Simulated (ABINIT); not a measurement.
**A GW run on FeAs2 (Lollingite) in ABINIT, with inputs changed**

A base run on FeAs2 (Lollingite), then changed inputs.

Calculated with ABINIT 10.8.3; LDA and many-body steps on it, plane waves.

### 1. Set-up

The structure is orthorhombic, space group Pnnm (No. 58). The conventional cell has a = 5.301 Å, b = 5.986 Å, c = 2.882 Å, α = 90.00°, β = 90.00°, γ = 90.00°. Fe has 6 As at 2.36 to 2.39 Å nearest. As has 3 Fe at 2.36 to 2.39 Å and 1 As at 2.49 Å nearest. Farther neighbours are not listed.

Structure file:

```cif
data_structure
_symmetry_space_group_name_H-M 'Pnnm'
_symmetry_Int_Tables_number 58
_cell_length_a 5.3012
_cell_length_b 5.9858
_cell_length_c 2.8822
_cell_angle_alpha 90.000
_cell_angle_beta 90.000
_cell_angle_gamma 90.000
_cell_volume 91.46
loop_
_atom_site_label
_atom_site_type_symbol
_atom_site_symmetry_multiplicity
_atom_site_Wyckoff_symbol
_atom_site_fract_x
_atom_site_fract_y
_atom_site_fract_z
_atom_site_occupancy
Fe1 Fe 2 a 0.00000 0.00000 0.00000 1
As1 As 4 g 0.17630 0.36240 0.00000 1
```

The cell and positions come from the Crystallography Open Database and are kept as given unless a step says otherwise.

### 2. Screening, 2×2×4 mesh, 118 bands, screening to 108.8 eV

This step: ABINIT 10.8.3; RPA screening on LDA, plane waves, norm-conserving pseudopotentials.

The RPA dielectric matrix is built and inverted for each q.

run.abi

```
acell 3*1.0 Angstrom
rprim 
  5.301200000000 0.000000000000 0.000000000000
  0.000000000000 5.985800000000 0.000000000000
  0.000000000000 0.000000000000 2.882200000000
ntypat 2
znucl 26 33
natom 6
typat 1 1 2 2 2 2
xred 
  0.000000000000 0.000000000000 -0.000000000000
  0.500000000000 0.500000000000 0.500000000000
  0.176300000000 0.362400000000 -0.000000000000
  0.823700000000 0.637600000000 -0.000000000000
  0.676300000000 0.137600000000 0.500000000000
  0.323700000000 0.862400000000 0.500000000000
pp_dirpath "pseudos"
pseudos "Fe.upf, As.upf"
ecut 65
ngkpt 2 2 4
nshiftk 1
shiftk 0 0 0
kptopt 1
chksymbreak 0
istwfk *1
occopt 1
irdwfk 1
optdriver 3
nband 118
ecuteps 4
inclvkb 2
awtr 1
symchi 1
indata_prefix "in"
outdata_prefix "out"
tmpdata_prefix "tmp"
```

Command:

```bash
> OMP_NUM_THREADS=1 mpirun -n 16 abinit run.abi > log
```

What it wrote:

```text
.Version 10.8.3 of ABINIT. v10.8.2 released Aug 2026.

 Symmetries : space group Pn n m (# 58); Bravais oP (primitive ortho.)
[... echo of the input left out ...]
== DATASET  1 ==================================================================
-   mpi_nproc: 16, omp_nthreads: 1 (-1 if OMP is not activated)

--- !DatasetInfo
iteration_state: {dtset: 1, }
dimensions: {natom: 6, nkpt: 12, mband: 118, nsppol: 1, nspinor: 1, nspden: 1, mpw: 15496, }
cutoff_energies: {ecut:  65.0, pawecutdg:  -1.0, }
electrons: {nelect:   1.24000000E+02, charge:   0.00000000E+00, occopt:   1.00000000E+00, tsmear:   1.00000000E-02, }

 SCREENING: Calculation of the susceptibility and dielectric matrices

 Based on a program developped by R.W. Godby, V. Olevano, G. Onida, and L. Reining.
 Incorporated in ABINIT by V. Olevano, G.-M. Rignanese, and M. Torrent.
.Using double precision arithmetic ; gwpc =  8

[... cell and pseudopotentials left out ...]
--------------------------------------------------------------------------------

 ==== K-mesh for the wavefunctions ====
 Number of points in the irreducible wedge :    12
[... list of points left out ...]
 Together with  8 symmetry operations and time-reversal symmetry
 yields    16 points in the full Brillouin Zone.

 ==== Q-mesh for the screening function ====
 Number of points in the irreducible wedge :    12
[... list of points left out ...]
 Together with  8 symmetry operations and time-reversal symmetry
 yields    16 points in the full Brillouin Zone.

 setmesh: FFT mesh size selected  =    50x   60x   30
          total number of points  =        90000

 vcoul_init : cutoff-mode = AUXILIARY_FUNCTION
 q-points for optical limit:   1
     1)      0.000010    0.000020    0.000030

- screening: taking advantage of time-reversal symmetry
- Maximum band index for partially occupied states nbvw = 62
- Remaining bands to be divided among processors   nbcw = 56
- Number of bands treated by each node ~3

 Number of electrons calculated from density =  124.0000; Expected =  124.0000
 average of density, n =  0.200911
 r_s =    1.0592
 omega_plasma =   43.2372 [eV]

 calculating chi0 at frequencies [eV] :
  1    0.000000E+00    0.000000E+00
  2    0.000000E+00    4.323723E+01

--------------------------------------------------------------------------------
  q-point number  1        q = ( 0.000000, 0.000000, 0.000000) [r.l.u.]
--------------------------------------------------------------------------------
[... chi0 elements left out ...]
 For q-point:  0.000010 0.000020 0.000030
  dielectric constant =  26.9504
  dielectric constant without local fields =  27.8618

  Average fulfillment of the sum rule on Im[epsilon] for q-point    1 :     21.94  [%]
[... wings left out ...]
  q-point number  2        q = ( 0.500000, 0.000000, 0.000000) [r.l.u.]
--------------------------------------------------------------------------------
[... chi0 elements left out ...]
  Average fulfillment of the sum rule on Im[epsilon] for q-point    2 :     25.35  [%]

 [... 10 further q-points ...]
```

It took 96 s on 16 MPI ranks of Arm Neoverse V2, shared host; peak memory 22 GiB.

This step gave:

| Property | Result |
| --- | --- |
| ε∞ with local fields, on this mesh, along the program's q direction | 26.95 |
| the same without local fields | 27.86 |
| plasma frequency | 43.24 eV |
| plane waves in the screening matrix | 243 |

Local fields lower ε∞ by 3 %. On a Γ-centred mesh this coarse the value itself is usually too large, while a short band sum pulls it down.

### 3. Base

The self-energy is evaluated for the states that the input lists, and the levels follow from it, in one-shot runs by the linearised quasiparticle equation.

This step: G0W0 on LDA, plane waves, norm-conserving pseudopotentials.

run.abi: that of step 2 with these lines changed.

```diff
@@ -27,8 +27,21 @@
 irdwfk 1
-optdriver 3
+optdriver 4
 nband 118
+gwcalctyp 0
+ecutsigx 65
+symsigma 1
+nkptgw 4
+kptgw 
+  0.0000000000 0.5000000000 0.2500000000
+  0.0000000000 0.0000000000 0.2500000000
+  0.5000000000 0.5000000000 0.5000000000
+  0.0000000000 0.0000000000 0.0000000000
+bdgw 
+  61 64
+  61 64
+  61 64
+  61 64
 ecuteps 4
-inclvkb 2
-awtr 1
-symchi 1
+irdscr 1
+ppmodel 1
 indata_prefix "in"
```

What it wrote:

```text
.Version 10.8.3 of ABINIT. v10.8.2 released Aug 2026.

 Symmetries : space group Pn n m (# 58); Bravais oP (primitive ortho.)
[... echo of the input left out ...]
== DATASET  1 ==================================================================
-   mpi_nproc: 16, omp_nthreads: 1 (-1 if OMP is not activated)

--- !DatasetInfo
iteration_state: {dtset: 1, }
dimensions: {natom: 6, nkpt: 12, mband: 118, nsppol: 1, nspinor: 1, nspden: 1, mpw: 15496, }
cutoff_energies: {ecut:  65.0, pawecutdg:  -1.0, }
electrons: {nelect:   1.24000000E+02, charge:   0.00000000E+00, occopt:   1.00000000E+00, tsmear:   1.00000000E-02, }

 SIGMA: Calculation of the GW corrections

 Based on a program developped by R.W. Godby, V. Olevano, G. Onida, and L. Reining.
 Incorporated in ABINIT by V. Olevano, G.-M. Rignanese, and M. Torrent.
.Using double precision arithmetic ; gwpc =  8

[... cell and pseudopotentials left out ...]
--------------------------------------------------------------------------------

 ==== K-mesh for the wavefunctions ====
 Number of points in the irreducible wedge :    12
[... list of points left out ...]
 Together with  8 symmetry operations and time-reversal symmetry
 yields    16 points in the full Brillouin Zone.

 ==== Q-mesh for screening function ====
 Number of points in the irreducible wedge :    12
[... list of points left out ...]
 Together with  8 symmetry operations and time-reversal symmetry
 yields    16 points in the full Brillouin Zone.

 vcoul_init : cutoff-mode = AUXILIARY_FUNCTION
 q-points for optical limit:   1
     1)      0.000010    0.000020    0.000030
 setmesh: FFT mesh size selected  =    90x   96x   48
          total number of points  =       414720

 Number of electrons calculated from density =  124.0000; Expected =  124.0000
 average of density, n =  0.200911
 r_s =    1.0592
 omega_plasma =   43.2372 [eV]

 === KS Band Gaps ===
  >>>> For spin  1
   Minimum direct gap =   0.5776 [eV], located at k-point      :   0.5000  0.5000  0.5000
   Fundamental gap    =   0.2725 [eV], Top of valence bands at :   0.0000  0.5000  0.2500
                                       Bottom of conduction at :   0.0000  0.0000  0.2500
 SIGMA fundamental parameters:
 PLASMON POLE MODEL  1
 number of plane-waves for SigmaX                15443
 number of plane-waves for SigmaC and W            243
 number of plane-waves for wavefunctions         15443
 number of bands                                   118
 number of independent spin polarizations            1
 number of spinorial components                      1
 number of k-points in IBZ                          12
 number of q-points in IBZ                          12
 number of symmetry operations                       8
 number of k-points in BZ                           16
 number of q-points in BZ                           16
 number of frequencies for dSigma/dE                 9
 frequency step for dSigma/dE [eV]                0.25
 number of omega for Sigma on real axis              0
 max omega for Sigma on real axis  [eV]           0.00
 zcut for avoiding poles [eV]                     0.10

 EPSILON^-1 parameters (SCR file):
 dimension of the eps^-1 matrix on file            243
 dimension of the eps^-1 matrix used               243
 number of plane-waves for wavefunctions         15443
 number of bands                                   118
 number of q-points in IBZ                          12
 number of frequencies                               2
 number of real frequencies                          1
 number of imag frequencies                          1

 matrix elements of self-energy operator (all in [eV])

 Perturbative Calculation

--- !SelfEnergy_ee
iteration_state: {dtset: 1, }
kpoint     : [   0.000,    0.500,    0.250, ]
spin       : 1
KS_gap     :    0.788
QP_gap     :    0.946
Delta_QP_KS:    0.158
data: !SigmaeeData |
     Band     E0 <VxcDFT>   SigX SigC(E0)      Z dSigC/dE  Sig(E)    E-E0       E
       61   9.792 -23.904 -26.891   4.437   0.729  -0.372 -22.848   1.056  10.848
       62   9.792 -23.904 -26.891   4.437   0.729  -0.372 -22.848   1.056  10.848
       63  10.580 -24.437 -21.702  -1.068   0.728  -0.373 -23.222   1.214  11.795
       64  10.580 -24.437 -21.702  -1.068   0.728  -0.373 -23.222   1.214  11.795

--- !SelfEnergy_ee
iteration_state: {dtset: 1, }
kpoint     : [   0.000,    0.000,    0.250, ]
spin       : 1
KS_gap     :    0.672
QP_gap     :    0.725
Delta_QP_KS:    0.054
data: !SigmaeeData |
     Band     E0 <VxcDFT>   SigX SigC(E0)      Z dSigC/dE  Sig(E)    E-E0       E
       61   9.230 -24.880 -29.154   5.817   0.711  -0.407 -23.783   1.097  10.327
       62   9.393 -25.937 -27.276   3.004   0.716  -0.397 -24.745   1.191  10.584
[...]
--- !SelfEnergy_ee
iteration_state: {dtset: 1, }
kpoint     : [   0.500,    0.500,    0.500, ]
spin       : 1
KS_gap     :    0.578
QP_gap     :    1.057
Delta_QP_KS:    0.479
data: !SigmaeeData |
     Band     E0 <VxcDFT>   SigX SigC(E0)      Z dSigC/dE  Sig(E)    E-E0       E
[...]
--- !SelfEnergy_ee
iteration_state: {dtset: 1, }
kpoint     : [   0.000,    0.000,    0.000, ]
spin       : 1
KS_gap     :    1.645
QP_gap     :    1.844
Delta_QP_KS:    0.199
data: !SigmaeeData |
     Band     E0 <VxcDFT>   SigX SigC(E0)      Z dSigC/dE  Sig(E)    E-E0       E
[...]
62   9.761 -27.657 -32.576   6.589   0.698  -0.432 -26.491   1.166  10.927
       63  11.406 -27.004 -23.531  -1.589   0.725  -0.380 -25.639   1.365  12.771
       64  12.282 -14.595 -10.086  -3.133   0.804  -0.244 -13.489   1.106  13.388

== END DATASET(S) ==============================================================
================================================================================

 -outvars: echo values of variables after computation  --------
           etotal      0.0000000000E+00
            nband         118
             nkpt          12
          spgroup          58
 [... the other variables as echoed above ...]

 Calculation completed.
```

Run time: 15 s. Hardware: 16 MPI ranks; peak memory 9.6 GiB.

This step gave:

```yaml
g0w0_gap_on_the_mesh: 0.3820 eV
starting_gap_on_the_mesh: 0.2727 eV
k_of_the_valence_top: 0, 0, 0
k_of_the_conduction_bottom: 0, 0, 0.25
z_at_the_valence_top: 0.698
z_at_the_conduction_bottom: 0.719
least_direct_g0w0_gap_on_the_computed_points: 0.7250 eV
```

The gap on the mesh goes from 0.27 eV to 0.38 eV, a correction of +0.11 eV.

### 4. Smaller part of the screening matrix

run.abi: that of step 3 with these lines changed.

```diff
@@ -43,3 +43,3 @@
   61 64
-ecuteps 4
+ecuteps 1
 irdscr 1
```

What it wrote:

```text
.Version 10.8.3 of ABINIT. v10.8.2 released Aug 2026.

 Symmetries : space group Pn n m (# 58); Bravais oP (primitive ortho.)
[... echo of the input left out ...]
== DATASET  1 ==================================================================
-   mpi_nproc: 16, omp_nthreads: 1 (-1 if OMP is not activated)

--- !DatasetInfo
iteration_state: {dtset: 1, }
dimensions: {natom: 6, nkpt: 12, mband: 118, nsppol: 1, nspinor: 1, nspden: 1, mpw: 15496, }
cutoff_energies: {ecut:  65.0, pawecutdg:  -1.0, }
electrons: {nelect:   1.24000000E+02, charge:   0.00000000E+00, occopt:   1.00000000E+00, tsmear:   1.00000000E-02, }

 SIGMA: Calculation of the GW corrections

 Based on a program developped by R.W. Godby, V. Olevano, G. Onida, and L. Reining.
 Incorporated in ABINIT by V. Olevano, G.-M. Rignanese, and M. Torrent.
.Using double precision arithmetic ; gwpc =  8

[... cell and pseudopotentials left out ...]
--------------------------------------------------------------------------------

 ==== K-mesh for the wavefunctions ====
 Number of points in the irreducible wedge :    12
[... list of points left out ...]
 Together with  8 symmetry operations and time-reversal symmetry
 yields    16 points in the full Brillouin Zone.

 ==== Q-mesh for screening function ====
 Number of points in the irreducible wedge :    12
[... list of points left out ...]
 Together with  8 symmetry operations and time-reversal symmetry
 yields    16 points in the full Brillouin Zone.

 vcoul_init : cutoff-mode = AUXILIARY_FUNCTION
 q-points for optical limit:   1
     1)      0.000010    0.000020    0.000030
 setmesh: FFT mesh size selected  =    90x   96x   48
          total number of points  =       414720

 Number of electrons calculated from density =  124.0000; Expected =  124.0000
[...]
matrix elements of self-energy operator (all in [eV])

 Perturbative Calculation

--- !SelfEnergy_ee
iteration_state: {dtset: 1, }
kpoint     : [   0.000,    0.500,    0.250, ]
spin       : 1
KS_gap     :    0.788
QP_gap     :    1.302
Delta_QP_KS:    0.514
data: !SigmaeeData |
     Band     E0 <VxcDFT>   SigX SigC(E0)      Z dSigC/dE  Sig(E)    E-E0       E
       61   9.792 -23.904 -26.891   3.612   0.785  -0.275 -23.414   0.490  10.282
       62   9.792 -23.904 -26.891   3.612   0.785  -0.275 -23.414   0.490  10.282
       63  10.580 -24.437 -21.702  -1.457   0.786  -0.273 -23.433   1.004  11.584
[...]
--- !SelfEnergy_ee
iteration_state: {dtset: 1, }
kpoint     : [   0.000,    0.000,    0.250, ]
spin       : 1
KS_gap     :    0.672
QP_gap     :    0.636
Delta_QP_KS:   -0.035
data: !SigmaeeData |
     Band     E0 <VxcDFT>   SigX SigC(E0)      Z dSigC/dE  Sig(E)    E-E0       E
[...]
--- !SelfEnergy_ee
iteration_state: {dtset: 1, }
kpoint     : [   0.500,    0.500,    0.500, ]
spin       : 1
KS_gap     :    0.578
QP_gap     :    1.509
Delta_QP_KS:    0.932
data: !SigmaeeData |
     Band     E0 <VxcDFT>   SigX SigC(E0)      Z dSigC/dE  Sig(E)    E-E0       E
[...]
--- !SelfEnergy_ee
iteration_state: {dtset: 1, }
kpoint     : [   0.000,    0.000,    0.000, ]
spin       : 1
KS_gap     :    1.645
QP_gap     :    2.700
Delta_QP_KS:    1.055
data: !SigmaeeData |
     Band     E0 <VxcDFT>   SigX SigC(E0)      Z dSigC/dE  Sig(E)    E-E0       E
[...]
63  11.406 -27.004 -23.531  -1.947   0.786  -0.272 -25.804   1.200  12.606
       64  12.282 -14.595 -10.086  -3.048   0.819  -0.222 -13.399   1.196  13.478

== END DATASET(S) ==============================================================
================================================================================

 -outvars: echo values of variables after computation  --------
           etotal      0.0000000000E+00
            nband         118
             nkpt          12
          spgroup          58
 [... the other variables as echoed above ...]

 Calculation completed.
```

It took 11 s on 16 MPI ranks; peak memory 8.8 GiB.

This step gave:

```
G0W0 gap on the mesh                         : 0.6360 eV
starting gap on the mesh                     : 0.2727 eV
k of the valence top                         : 0, 0, 0.25
k of the conduction bottom                   : 0, 0, 0.25
Z at the valence top                         : 0.777
Z at the conduction bottom                   : 0.781
least direct G0W0 gap on the computed points : 0.6360 eV
```

### 5. Fewer bands in the self-energy

run.abi: that of step 4 with these lines changed.

```diff
@@ -28,3 +28,3 @@
 optdriver 4
-nband 118
+nband 82
 gwcalctyp 0
@@ -43,3 +43,3 @@
   61 64
-ecuteps 1
+ecuteps 4
 irdscr 1
```

What it wrote:

```text
.Version 10.8.3 of ABINIT. v10.8.2 released Aug 2026.

 Symmetries : space group Pn n m (# 58); Bravais oP (primitive ortho.)
[... echo of the input left out ...]
== DATASET  1 ==================================================================
-   mpi_nproc: 16, omp_nthreads: 1 (-1 if OMP is not activated)

--- !DatasetInfo
iteration_state: {dtset: 1, }
dimensions: {natom: 6, nkpt: 12, mband: 82, nsppol: 1, nspinor: 1, nspden: 1, mpw: 15496, }
cutoff_energies: {ecut:  65.0, pawecutdg:  -1.0, }
electrons: {nelect:   1.24000000E+02, charge:   0.00000000E+00, occopt:   1.00000000E+00, tsmear:   1.00000000E-02, }

 SIGMA: Calculation of the GW corrections

 Based on a program developped by R.W. Godby, V. Olevano, G. Onida, and L. Reining.
 Incorporated in ABINIT by V. Olevano, G.-M. Rignanese, and M. Torrent.
.Using double precision arithmetic ; gwpc =  8

[... cell and pseudopotentials left out ...]
--------------------------------------------------------------------------------

 ==== K-mesh for the wavefunctions ====
 Number of points in the irreducible wedge :    12
[... list of points left out ...]
 Together with  8 symmetry operations and time-reversal symmetry
 yields    16 points in the full Brillouin Zone.

 ==== Q-mesh for screening function ====
 Number of points in the irreducible wedge :    12
[... list of points left out ...]
 Together with  8 symmetry operations and time-reversal symmetry
 yields    16 points in the full Brillouin Zone.

 vcoul_init : cutoff-mode = AUXILIARY_FUNCTION
 q-points for optical limit:   1
     1)      0.000010    0.000020    0.000030
 setmesh: FFT mesh size selected  =    90x   96x   48
          total number of points  =       414720

 Number of electrons calculated from density =  124.0000; Expected =  124.0000
[...]
matrix elements of self-energy operator (all in [eV])

 Perturbative Calculation

--- !SelfEnergy_ee
iteration_state: {dtset: 1, }
kpoint     : [   0.000,    0.500,    0.250, ]
spin       : 1
KS_gap     :    0.788
QP_gap     :    0.952
Delta_QP_KS:    0.164
data: !SigmaeeData |
     Band     E0 <VxcDFT>   SigX SigC(E0)      Z dSigC/dE  Sig(E)    E-E0       E
       61   9.792 -23.904 -26.891   4.971   0.735  -0.361 -22.446   1.457  11.249
       62   9.792 -23.904 -26.891   4.971   0.735  -0.361 -22.446   1.457  11.249
       63  10.580 -24.437 -21.702  -0.527   0.735  -0.361 -22.815   1.622  12.202
[...]
--- !SelfEnergy_ee
iteration_state: {dtset: 1, }
kpoint     : [   0.000,    0.000,    0.250, ]
spin       : 1
KS_gap     :    0.672
QP_gap     :    0.774
Delta_QP_KS:    0.102
data: !SigmaeeData |
     Band     E0 <VxcDFT>   SigX SigC(E0)      Z dSigC/dE  Sig(E)    E-E0       E
[...]
--- !SelfEnergy_ee
iteration_state: {dtset: 1, }
kpoint     : [   0.500,    0.500,    0.500, ]
spin       : 1
KS_gap     :    0.578
QP_gap     :    0.821
Delta_QP_KS:    0.244
data: !SigmaeeData |
     Band     E0 <VxcDFT>   SigX SigC(E0)      Z dSigC/dE  Sig(E)    E-E0       E
[...]
--- !SelfEnergy_ee
iteration_state: {dtset: 1, }
kpoint     : [   0.000,    0.000,    0.000, ]
spin       : 1
KS_gap     :    1.645
QP_gap     :    1.913
Delta_QP_KS:    0.268
data: !SigmaeeData |
     Band     E0 <VxcDFT>   SigX SigC(E0)      Z dSigC/dE  Sig(E)    E-E0       E
[...]
63  11.406 -27.004 -23.531  -1.100   0.730  -0.369 -25.272   1.733  13.139
       64  12.282 -14.595 -10.086  -2.043   0.821  -0.218 -12.572   2.024  14.306

== END DATASET(S) ==============================================================
================================================================================

 -outvars: echo values of variables after computation  --------
           etotal      0.0000000000E+00
            nband          82
             nkpt          12
          spgroup          58
 [... the other variables as echoed above ...]

 Calculation completed.
```

Run time: 13 s. Hardware: 16 MPI ranks; peak memory 9.4 GiB.

Numbers from this step:

* G0W0 gap on the mesh: 0.4150 eV
* starting gap on the mesh: 0.2727 eV
* k of the valence top: 0, 0.5, 0.25
* k of the conduction bottom: 0, 0, 0.25
* Z at the valence top: 0.735
* Z at the conduction bottom: 0.724
* least direct G0W0 gap on the computed points: 0.7730 eV

(Continued in part 2 of 2.)

[Paths, hosts, dates, memory and timing lines, banners, echoed tables and standing remarks are left out of the program output.]

[Logs are printed without paths, hosts, clocks, repeated set-up lines and the standing remarks that a program may print on its own settings, such as how far it seeks lower states.]

[Runs of the session that timed out or met a known fault of the program may be left out.]

[Hosts, paths, dates, database ids (printed as entryN), source tags and the programs' standing remarks are cut or masked in the printed files.]

[G0W0 gaps are taken among the corrected bands and points alone; a level outside them can change the order at an edge.]

[Where the unnamed code stands beside ABINIT at settings called matched, ABINIT's density can come from a denser mesh and the files from another edition; pairs whose starting gaps differed by over 0.03 eV were left out, so agreement reads better than it is.]
